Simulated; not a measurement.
# Charge state 0 of V_B-H3 in BP (F-43m), part 2 of 2

Wanted: the geometry of V_B-H3 at charge 0 in BP (F-43m), and the states that it brings. We take a cell of 250 host atoms with 1 B taken out and 3 H put in.

Plane-wave PAW DFT, LDA; relaxation and single points of a defect supercell.

So far. Step 2 (Geometry, LDA): Neighbours of the added atoms: H250: P86 1.42, H251 1.47, H252 1.47 Å; H251: P126 1.42, H250 1.47, H252 1.47 Å; H252: P134 1.42, H251 1.47, H250 1.47 Å.

## Step 3: Single point

Level of this step: plane-wave PAW DFT, LDA; single point of a neutral defect supercell on the structure relaxed with LDA.

Defect states can disperse in a cell of this size, so the energy is taken again at a 2×2×2 shifted mesh, on the relaxed structure. This run also reports how far each state near the gap is spread, and the spin density at the nuclei.

The sampling is now a 2×2×2 shifted mesh.

Contents of q0_M2.point/input.yaml:

```yaml
crystal:
  checkpoint: "../q0_M2.relax_smeared.run"
  host: checkpoint
basis:
  ecutwfc: 420
  xc_grid: 2
hamiltonian:
  xc: lda
kpoints:
  mp_grid: { grid: [2, 2, 2], shift: [0.5, 0.5, 0.5] }
magnetization:
  spin_polarized: true
  initial_magnetization: 2
  spin_locking: { lock_magnetization: hard }
scf:
  occupations: { method: fermi_dirac, width: 0.01 }
  max_iter: 60
output:
  forces: true
  eigenvalues: true
  charged_corrections:
    epsilon: 9.3
    static_epsilon: 9.45
    defect_position: [0.4, 0.6, 0.4]
  eigenstates: { localisation: true }
  populations: true
  efg: {}
  band_densities: [{ bands: [v1, v1] }, { bands: [c1, c1] }]
  write_density: true
  write_potential: true
  volumetric_format: npy
checkpoint:
  write: "../q0_M2.point.run"
  compress: false
  write_wavefunctions: false
  write_every: 100000
```

Started as:

```sh
$ dft run input.yaml --threads 4 --pin off --max-ram 18841MiB --backend cpu --events-out ev --progress --plain --runs-dir out
```

Numbers of over 12 decimals in the logs are rounded to 6 here.

Log:

```text
[...]
crystal.checkpoint: the structure is that of <dir>, a `relax` run, at its step 8: its result, under lda at a charge of 0 e; 252 atoms read, 0 with a starting moment; no density is read with it (checkpoint.read); crystal.structure_sha256 for this input is
[...]
Crystal: 252 atoms, lattice volume = 2829.310 Å³
Basis set: ecut = 420 eV, 55345 PW (Γ), exchange–correlation on 216×216×216 points (8 copies of the dense FFT grid, shifted against one another)
Bands: 753, of which v1, the nominal top of the filled ones, is band 500 counted from 1 (499 counted from 0)
Symmetry: 1 space group operations
[...]
k-points: 4 of 8 (time reversal used)
[...]
Starting moments: Σ|m| = 2 μB on 252 of 252 sites
[...]
SCF iter   1: F=—  HF=-109576.194392 eV  |F-HF|=—  |Δ(HF+E_count)|=         —  Δρ=4.80e-2 (↑4.78e-2 ↓4.80e-2)  dr2=2.83e2  dr2_m=6.68e-2  M=2.000 μB ∫|m|=2.000 μB  β_m=0.30  ethr=3.10e-3  ⟨swp⟩=7.1  Hψ=30488  notcnv=0  defer=660
[...]
spin=Collinear: Kerker preconditioning applied to the charge; magnetization (m = ρ↑ − ρ↓) channel mixes plain (no charge-response kernel on spin).
SCF iter   2: F=—  HF=-109522.854663 eV  |F-HF|=—  |Δ(HF+E_count)|=    5.33e1  Δρ=3.34e-2 (↑3.33e-2 ↓3.34e-2)  dr2=1.35e2  dr2_m=2.85e-2  M=2.000 μB ∫|m|=2.000 μB  β_m=0.62  ethr=3.10e-3  ⟨swp⟩=2.0  Hψ=9948  notcnv=0  defer=1954
[...]
SCF iter  10: F=-109472.674647 eV  HF=-109472.674647 eV  |F-HF|=1.50e-8  |Δ(HF+E_count)|=   3.78e-9  Δρ=2.90e-7 (↑2.84e-7 ↓2.90e-7)  dr2=2.36e-8  dr2_m=1.03e-10  M=2.000 μB ∫|m|=2.000 μB  ethr=1.00e-11  ⟨swp⟩=22.1  Hψ=59639  notcnv=0
SCF 1 converged in 10 iterations: F = -109472.674647 eV  dr2 = 2.36e-8
[...]
SCF converged after 10 iterations
Stability checked in part: among states of this total moment the steps that led to this state did not find it unstable. No probe was made; neither looks for a lower state of another moment (fixed_total_moment; see scf.lower_state_search)
Magnetization: 2.0000 μB (501.0000 up, 499.0000 down)
Absolute magnetization: 2.0004 μB (∫|ρ↑−ρ↓|, with the PAW one-centre terms)
[...]
Per-site moments (μB) at R_I (Å): [(0.00207294, 0.801368), (0.00149403, 0.801147), (0.00219212, 0.801152), [... 249 left out ...]
Free energy (F): -109472.674647 eV
[...]
Internal energy: -109472.660794 eV  (E = F + TS)
E sigma→0 (E₀):  -109472.667721 eV
Entropy (-TS):   -0.013852 eV (-0.055 meV/atom)
Fermi energy:    10.074542 (↑ 10.772585, ↓ 9.379363) eV
[...]
--- Forces (eV/Å), atoms counted from 1 ---
  atom   1  B      0.01666265     0.03145808     0.01682671
  atom   2  P     -0.00303426    -0.04791064    -0.00338957
  [... 83 atoms left out ...]
  atom  86  P     -0.05966033     0.02634592     0.02722350
  [... 39 atoms left out ...]
  atom 126  P      0.02753973    -0.05997808     0.02706806
  [... 7 atoms left out ...]
  atom 134  P      0.02623865     0.02660700    -0.06025726
  atom 135  P     -0.00073331    -0.00065343     0.00036479
  atom 136  B     -0.00645709    -0.00621416    -0.03691275
  [... 7 atoms left out ...]
  atom 144  B     -0.00543761    -0.03534933    -0.00565439
  [... 39 atoms left out ...]
  atom 184  B     -0.03549527    -0.00541819    -0.00573648
  [... 65 atoms left out ...]
  atom 250  H      0.00663037     0.00238863     0.00286895
  atom 251  H      0.00276408     0.00705628     0.00180967
  atom 252  H      0.00207291     0.00229866     0.00665176
  max |Σ_I F_I| component: 2.67e-5 eV/Å
--- PAW observables at the nuclei: V_zz in 10²¹ V/m², potentials from the cell's mean, atoms counted from 1 ---
  [... 170 lines on atoms farther from the defect left out ...]
  atom  86  P  V_zz =    +1.723926   η = 0.3613   by run symmetry: allowed
            electrostatic potential = -1496.341069 V   contact ρ = 15875.558563 e/Å³   contact ρ_s (e/Å³): all electrons +0.047051, valence +0.049325
  [... 78 lines on atoms farther from the defect left out ...]
  atom 126  P  V_zz =    +1.724859   η = 0.3611   by run symmetry: allowed
[...]
atom 134  P  V_zz =    +1.736989   η = 0.3612   by run symmetry: allowed
[...]
atom 135  P  V_zz =    +0.672258   η = 0.0086   by run symmetry: allowed
[...]
atom 136  B  V_zz =    +0.177711   η = 0.5268   by run symmetry: allowed
[...]
atom 144  B  V_zz =    +0.176981   η = 0.5424   by run symmetry: allowed
[...]
atom 184  B  V_zz =    +0.176933   η = 0.5429   by run symmetry: allowed
[...]
atom 250  H  V_zz =    +1.645277   η = 0.0132   by run symmetry: allowed
[...]
atom 251  H  V_zz =    +1.644867   η = 0.0132   by run symmetry: allowed
[...]
atom 252  H  V_zz =    +1.626592   η = 0.0092   by run symmetry: allowed
[...]
--- Band table (eV; the first three rows and the last of 8) ---
[...]
[... further k-points left out ...]
--- Löwdin populations: 252 sites ---
  site symbol       q [e]    m [muB]
     0      B      3.7094     0.0048
     1      P      4.2280     0.0036
  [... 83 atoms left out ...]
    85      P      4.2931     0.0274
  [... 39 atoms left out ...]
   125      P      4.2930     0.0274
  [... 7 atoms left out ...]
   133      P      4.2944     0.0283
   134      P      4.4816     0.2416
   135      B      3.7065     0.0161
  [... 7 atoms left out ...]
   143      B      3.7066     0.0160
  [... 39 atoms left out ...]
   183      B      3.7066     0.0160
  [... 65 atoms left out ...]
   249      H      1.0114     0.0051
   250      H      1.0114     0.0051
   251      H      1.0115     0.0050
  spilling = 0.008026 (of n_electrons = 1000.000000)
--- Band densities, each state counted as filled ---
  window                                       electrons  max residual (eV)  cut levels
  bands: [v1, v1]                    1.000000 + 1.000000             1.8e-5           1
  bands: [c1, c1]                    1.000000 + 1.000000             1.2e-4           0
```

The job ended after 1.6 h (4 threads of Arm Neoverse V2, shared host; peak memory 13 GiB; 6.1 h of CPU time).

In the SCF lines HF is the Harris–Foulkes energy and dr2 the Hartree energy of the density residual, in eV; the loop may stop once dr2 is under the threshold and the program's other checks hold. Hψ counts applications of the Hamiltonian.

Under LDA at a 2×2×2 shifted mesh the largest force component on this structure is 0.06 eV/Å.

States next to the filling edge at the first k-point, on the run's own zero (eigenstates.tsv). The participation number counts the atoms that a state is spread over, of 252; bands count from 0.

| spin | band | energy (eV) | occupation | participation | largest share on | share |
| --- | --- | --- | --- | --- | --- | --- |
| down | 494 | 8.884 | 1.00 | 245.8 | B206 | 0.01 |
| down | 495 | 8.884 | 1.00 | 245.9 | B158 | 0.01 |
| down | 496 | 9.002 | 1.00 | 176.2 | P135 | 0.03 |
| down | 497 | 9.372 | 0.68 | 136.8 | P135 | 0.05 |
| down | 498 | 9.372 | 0.67 | 245.0 | B218 | 0.01 |
| down | 499 | 9.374 | 0.64 | 48.9 | P135 | 0.11 |
| down | 500 | 10.686 | 0.00 | 210.3 | P86 | 0.01 |
| down | 501 | 10.778 | 0.00 | 245.0 | P12 | 0.01 |
| down | 502 | 10.778 | 0.00 | 245.0 | P12 | 0.01 |
| down | 503 | 10.823 | 0.00 | 245.4 | P114 | 0.01 |
| down | 504 | 10.824 | 0.00 | 241.8 | P66 | 0.01 |
| up | 497 | 9.263 | 1.00 | 40.6 | P135 | 0.12 |
| up | 498 | 9.364 | 1.00 | 244.9 | B9 | 0.01 |
| up | 499 | 9.364 | 1.00 | 244.9 | B200 | 0.01 |
| up | 500 | 10.667 | 1.00 | 203.4 | P86 | 0.02 |
| up | 501 | 10.768 | 0.62 | 244.7 | P12 | 0.01 |
| up | 502 | 10.768 | 0.61 | 244.8 | P12 | 0.01 |
| up | 503 | 10.813 | 0.02 | 236.0 | B73 | 0.01 |
| up | 504 | 10.814 | 0.01 | 241.1 | B75 | 0.01 |
| up | 505 | 10.814 | 0.01 | 241.8 | P66 | 0.01 |
| up | 506 | 11.064 | 0.00 | 240.1 | P135 | 0.01 |
| up | 507 | 11.105 | 0.00 | 248.0 | P78 | 0.00 |

Valence electrons by atom (Löwdin), nearest atoms first, with the excess over far atoms of the same element, which can also hold differences between inequivalent host sites (the log counts sites from 0):

| atom | distance from the centre (Å) | electrons | excess |
| --- | --- | --- | --- |
| H250 | 0.85 | 1.011 | - |
| H251 | 0.85 | 1.011 | - |
| H252 | 0.86 | 1.011 | - |
| P135 | 2.05 | 4.482 | 0.254 |
| P86 | 2.16 | 4.293 | 0.066 |
| P134 | 2.16 | 4.294 | 0.067 |
| P126 | 2.16 | 4.293 | 0.066 |
| B136 | 3.18 | 3.707 | -0.003 |

The largest moments in the atoms' spheres: P135 0.08, P137 0.01, P145 0.01, P185 0.01, B136 0.01, B144 0.01 μB.

Isotropic hyperfine couplings from the contact spin densities (Fermi contact term with core polarisation, no dipolar part), the largest:

| atom | isotope | distance from the centre (Å) | contact spin density (e/Å³) | A (MHz) |
| --- | --- | --- | --- | --- |
| P135 | 31P | 2.05 | 0.552 | 74.1 |
| P145 | 31P | 4.90 | 0.129 | 17.3 |
| P185 | 31P | 4.90 | 0.129 | 17.3 |
| P137 | 31P | 4.90 | 0.129 | 17.3 |
| P54 | 31P | 5.83 | 0.0644 | 8.6 |
| P80 | 31P | 5.83 | 0.0644 | 8.6 |
| P223 | 31P | 5.83 | 0.0644 | 8.6 |
| P12 | 31P | 9.19 | 0.0592 | 7.9 |
| P16 | 31P | 9.19 | 0.0533 | 7.2 |
| P112 | 31P | 9.19 | 0.0533 | 7.1 |

Spin density in the ac plane at fractional y = 0.600, through the centre, with atoms of B and H within 0.45 Å of it.

Ten even steps from '0' (0.000 e/Å³) to '9' (0.057 e/Å³), each cell a mean:
```
00000000000000000000000000000000000000000000
00000000000000000000000000000000000000000000
00000000000000000000000000000000000000000000
00000000000000000000000000000000000000000000
00000000000000000000000000000000000000000000
00000000000000000110000000000000000000000000
00000000000000000000000000000000000000000000
00000000000000000111000000000000000000000000
00000000000000000233210000000000000000000000
00000000000000001010000000000000000000000000
00000000000000000000000000000000000000000000
00000000000000000110011000000000000000000000
00000000000000000368510000011000000000000000
00000000010000000147961000023210010000000000
00000000000000000001231001111110001000000000
00000000000000000000000000000000000000000000
00000000000000000000000000000000000000000000
00000000000000000000000000000000000000000000
00000000000000000011000000000000000000000000
00000000000000000000000000000000000000000000
00000000000000000000000000000000000000000000
00000000000000000000000000000000000000000000
00000000000000000000000000000000000000000000
00000000000000000000000000000000000000000000
```
Columns run along a (15.9 Å), rows up along c (15.9 Å). Atoms in or near the plane, at fractional coordinates: B at (0.00, 0.00), B at (0.00, 0.20), B at (0.00, 0.40), B at (0.00, 0.60), B at (0.00, 0.80), B at (0.20, 0.00), B at (0.20, 0.20), B at (0.20, 0.40), B at (0.20, 0.60), B at (0.20, 0.80), B at (0.40, 0.00), B at (0.40, 0.20), B at (0.40, 0.60), B at (0.40, 0.80) and more.

Electrostatic potential energy in the ac plane at fractional y = 0.600, through the centre, with atoms of B and H within 0.45 Å of it. With pseudopotentials it is smooth inside the atoms' cores, unlike the true potential.

Values in eV, 13 rows by 16 columns, each cell a mean:
```
-12   9   9 -13   7  10 -11   3  11  -6  -3  11   0  -9  11   5
 -3  -8   7   1 -12   7   4 -13   6   5 -11   2   6  -7  -3   7
-21   4  -4 -29   3   2 -33   0   5 -30  -6   5 -22 -14   5 -14
 -1   6  11   1   4  12   4   1  11   7  -1  10   9  -2   9  10
 -7  -8  -4  -9 -11   1 -10 -11   2 -10 -10  -1  -9  -8  -5  -6
-18   9   4 -19   8   8 -21   3  10 -16  -4  10  -9 -12  10  -2
 -2  -3   9   1  -1  10   8  -7   7   8  -9   5   9  -6   1  10
-17   0  -7 -23   4   8   9   4   4 -27  -6   2 -21 -11   1 -14
 -5   9  11  -5   7  12  10   7  12   2  -1  11   6  -4  10   9
 -4 -10   3  -2 -13   4   1  -5   5   1 -11   0   0  -7  -5   1
-22   7   0 -28   6   5 -30   1   7 -24  -9   8 -17 -15   8  -8
  0   2  11   3  -1  11   6  -3  10   8  -4   8  10  -3   6  11
-11  -6  -5 -16  -7   0 -19  -7   2 -19  -7  -1 -15  -9  -3 -11
```
Columns run along a (15.9 Å; values clipped at the 3rd and 97th percentile), rows up along c (15.9 Å). Atoms in or near the plane, at fractional coordinates: B at (0.00, 0.00), B at (0.00, 0.20), B at (0.00, 0.40), B at (0.00, 0.60), B at (0.00, 0.80), B at (0.20, 0.00), B at (0.20, 0.20), B at (0.20, 0.40), B at (0.20, 0.60), B at (0.20, 0.80), B at (0.40, 0.00), B at (0.40, 0.20), B at (0.40, 0.60), B at (0.40, 0.80) and more.

Valence density in the ac plane at fractional y = 0.600, through the centre, with atoms of B and H within 0.45 Å of it. It is the smooth field of the valence electrons, not physical close to the nuclei.

Ten even steps from '0' (0.05 e/Å³) to '9' (0.75 e/Å³), each cell a mean:
```
89631124789631125788521136788421236897421247
69841001379731001479631002489621002599520012
47875321358875312368874212368864212478863212
89888877789888877789888877789888876789888877
69754579679754579679655688588655688698545797
99631113699621124799521125798421125897311136
69852001369841001379741001479631002588621002
57876432358876422368875322468875323478774323
89878998899878888799878888899888887899888887
59743468679643468578643478588544577588534587
89731013699520013699521014798420024897410125
58862101368641000268852101379741001479631002
57877543467765532247877543468876433578776433
89877899899755554334567898799878898899778998
68643347768521111233222357678533367687433467
89731002589620000136520012698520013798410014
48863101258863100135642001368752101479742112
68878654568877644456776433578787544578787544
89876799789866799799877899799767898798767898
78632236779632236778532357778532257787422357
79741001479631002589621002599620012698410013
47874211258864211368863111368863112478752112
78878765678888765678888765678888755688788665
79865689779766789689766799699766798698666897
```
Columns run along a (15.9 Å), rows up along c (15.9 Å). Atoms in or near the plane, at fractional coordinates: B at (0.00, 0.00), B at (0.00, 0.20), B at (0.00, 0.40), B at (0.00, 0.60), B at (0.00, 0.80), B at (0.20, 0.00), B at (0.20, 0.20), B at (0.20, 0.40), B at (0.20, 0.60), B at (0.20, 0.80), B at (0.40, 0.00), B at (0.40, 0.20), B at (0.40, 0.60), B at (0.40, 0.80) and more.

From the caveats of place-levels on the LDA run of this state at a 2×2×2 shifted mesh, each cut to its opening words:

- charge 0 (2 μB): its moments are held at its close (magnetization.spin_locking), by a field of 0.697 eV a Bohr magneton, and its energy and levels are of the state that this [...]

## Step 4: Summary of results

```yaml
charge: 0
total_moment: 2.00 μB, locked in the input
energy_over_the_lowest_state_of_this_charge_uncorrected: 1.33 eV
energy_gained_in_the_first_finished_relaxation_of_this_state_as_set_up: 10.10 eV, from the start as set up
largest_displacement_from_the_places_given_at_the_start: 0.44 Å
atoms_nearest_to_the_centre: H 0.85, H 0.85, H 0.86, P 2.05, P 2.16, P 2.16, P 2.16 Å
states_at_the_filling_edge: filled in part
```

In words: At charge 0 the cell relaxes by 10.10 eV from its start (a figure that depends in part on that start) in its first finished relaxation; after the last one (LDA) atoms stand up to 0.44 Å from the places given at the start. place-levels (LDA) holds charge 0 at 0 μB (lowest) and 2 μB (1.33 eV over the lowest). Another run of this charge, with another spin or start, lies 1.33 eV lower under LDA at a 2×2×2 shifted mesh, so this is not the ground state. The energy fell by 10.097 eV from the randomly displaced start; against the sites as typed, H252 ends farthest off, by 0.44 Å, once the mean shift is taken out. Under LDA at a 2×2×2 shifted mesh, some levels at the filling edge are filled in part, under a smearing of 0.01 eV. Under LDA the spin or a carrier reads as spread out; as far as it is, those hyperfine couplings shrink as the cell grows and aren't those of a centre alone. What this leaves open: LDA makes the gap too small and tends to spread out bound carriers.

[Logs are printed without paths, hosts, clocks, repeated set-up lines and the standing remarks that a program may print on its own settings, such as how far it seeks lower states.]

[Hosts, paths, dates, database ids (printed as entryN), source tags and the programs' standing remarks are cut or masked in the printed files.]

[A defect's name tells the site on which it was built; relaxed atoms can leave that site.]

[For some hosts the program warned that the k-mesh of the response run may be too coarse for force constants and the static dielectric constant; such warnings are not shown here.]
